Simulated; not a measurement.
GePt (Pnma), space group Pnma: resistivity against temperature.

Method: DFT PBE, scalar-relativistic, plane waves, PAW; PAW set soft_1. Settings: cutoff 420 eV, 3×4×3 k-mesh, Methfessel-Paxton occupations, smearing width 0.2 eV, 8×8×8 scattering mesh, electron occupations off, 1×2×1 q-mesh, PAW set soft 1. The q mesh has one point along an axis, so branches along it are rough. The resistivity is not converged: the component that moves most changes by 12 % between the two finest meshes at 300 K. No spin–orbit coupling, which matters for Pt.

Phonon-limited, linearised Boltzmann equation on a 8x8x8 mesh. The resistivity by temperature; values in μΩ cm:

| temperature (K) | along x | along y | along z |
| --- | --- | --- | --- |
| 20 | 0.237 | 0.142 | 0.216 |
| 50 | 3.15 | 1.78 | 2.59 |
| 80 | 6.99 | 3.88 | 5.60 |
| 100 | 9.52 | 5.28 | 7.58 |
| 150 | 15.6 | 8.65 | 12.4 |
| 200 | 21.6 | 11.9 | 17.0 |
| 273 | 30.1 | 16.6 | 23.6 |
| 300 | 33.2 | 18.4 | 26.1 |
| 400 | 44.7 | 24.8 | 35.1 |
| 500 | 56.2 | 31.2 | 44.0 |
| 600 | 67.8 | 37.7 | 53.1 |
| 800 | 91.1 | 50.9 | 71.3 |

**Question.** Describe the result.

Above the Debye range the phonon population grows as T, and so does the scattering: the resistivity is close to linear in T. The resistivity is 33.2 μΩ cm at 300 K (along x), going as T^1.0 above 200 K; 18.4 μΩ cm at 300 K (along y), going as T^1.0 above 200 K; 26.1 μΩ cm at 300 K (along z), going as T^1.0 above 200 K.

Cost of the run (DFPT phonons and electron-phonon coupling, PBE, GePt, 8 atoms, k-mesh 3×4×3, cutoff 420 eV, q-mesh 1×2×1, dense mesh 8×8×8): 2.1 min of wall time on 8 threads of Arm Neoverse V2, shared host.

[Hosts, paths, dates, database ids (printed as entryN), source tags and the programs' standing remarks are cut or masked in the printed files.]
